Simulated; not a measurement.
## MnSb: parallel and opposed starts: cost of one run

PBEsol; plane-wave spin-polarised DFT, collinear, default PAW files, self-consistent single point. The cell holds 8 atoms.

The database entry behind the starting cell differs from later determinations by our own check (a about 0.5 % long), so it need not match the best structure at ambient conditions.

The cell is doubled to 8 atoms to hold this order.

input.yaml

```yaml
crystal:
  lattice:
    - [4.15, 0.0, 0.0]
    - [-4.15, 7.1880108514, 0.0]
    - [0.0, 0.0, 5.78]
  atoms:
    - { symbol: Mn, position: [0.0, 0.0, 0.0], spin: 3.5 }
    - { symbol: Mn, position: [0.0, 0.5, 0.0], spin: -3.5 }
    - { symbol: Mn, position: [0.0, 0.0, 0.5], spin: -3.5 }
    - { symbol: Mn, position: [0.0, 0.5, 0.5], spin: 3.5 }
    - { symbol: Sb, position: [0.3333333333, 0.3333333334, 0.25] }
    - { symbol: Sb, position: [0.3333333333, 0.8333333333, 0.25] }
    - { symbol: Sb, position: [0.6666666667, 0.1666666666, 0.75] }
    - { symbol: Sb, position: [0.6666666667, 0.6666666666, 0.75] }
magnetization:
  spin_polarized: true
kpoints:
  mp_grid: { grid: [12, 6, 8] }
hamiltonian:
  xc: pbesol
scf:
  occupations: { method: fermi_dirac, width: 0.15 }
  lower_state_search: "off"
checkpoint:
  write: ground.run
  compress: false
  write_wavefunctions: false
  write_every: 100000
```

Command:

```sh
> dft run input.yaml --threads 4 --pin off --max-ram 8192MiB --backend cpu --events-out ev --progress --plain --runs-dir out
```

The cutoff in use is 420 eV. For reference, a run of the same kind (4 atoms, 131 k-points, 42 bands, 1,657 plane waves and two spins; 13 SCF cycles) took 25 s and 0.91 GiB on the same hardware.

What time and memory should one allow on 4 threads of Intel Xeon at 2.70GHz, shared host?

A cutoff of 420 eV is a sphere of radius 10.5 Å⁻¹, so a cell of 172 Å³ holds about V·G³/6π² = 3,370 plane waves. Symmetry cuts the 12×6×8 mesh from 576 to 125 points. The run has 125 k-points, 82 bands, 3,343 plane waves and two spins. Taking the work of a cycle as k-points × spins × bands × plane waves, that is 3.8 times the reference, or 95 s at the reference's 13 cycles. The run needed 11 SCF cycles, which makes it about 80 s. One copy of the wavefunctions takes 1 GiB at 16 bytes a coefficient, against 0.27 GiB in the reference; grids, projectors and work arrays come on top. Measured: about 39 s, with a peak of 2.1 GiB. The run was quicker than this simple count says.

[Logs and program files are shortened in this print: banners, set-up blocks, solver, clock and traceback lines can be left out without a mark of their own.]

[Logs are printed without paths, hosts, clocks, repeated set-up lines and the standing remarks that a program may print on its own settings, such as how far it seeks lower states.]

[Hosts, paths, dates, database ids (printed as entryN), source tags and the programs' standing remarks are cut or masked in the printed files.]

[Where a cell is said to come from a database of computed structures, the database is the Materials Project.]
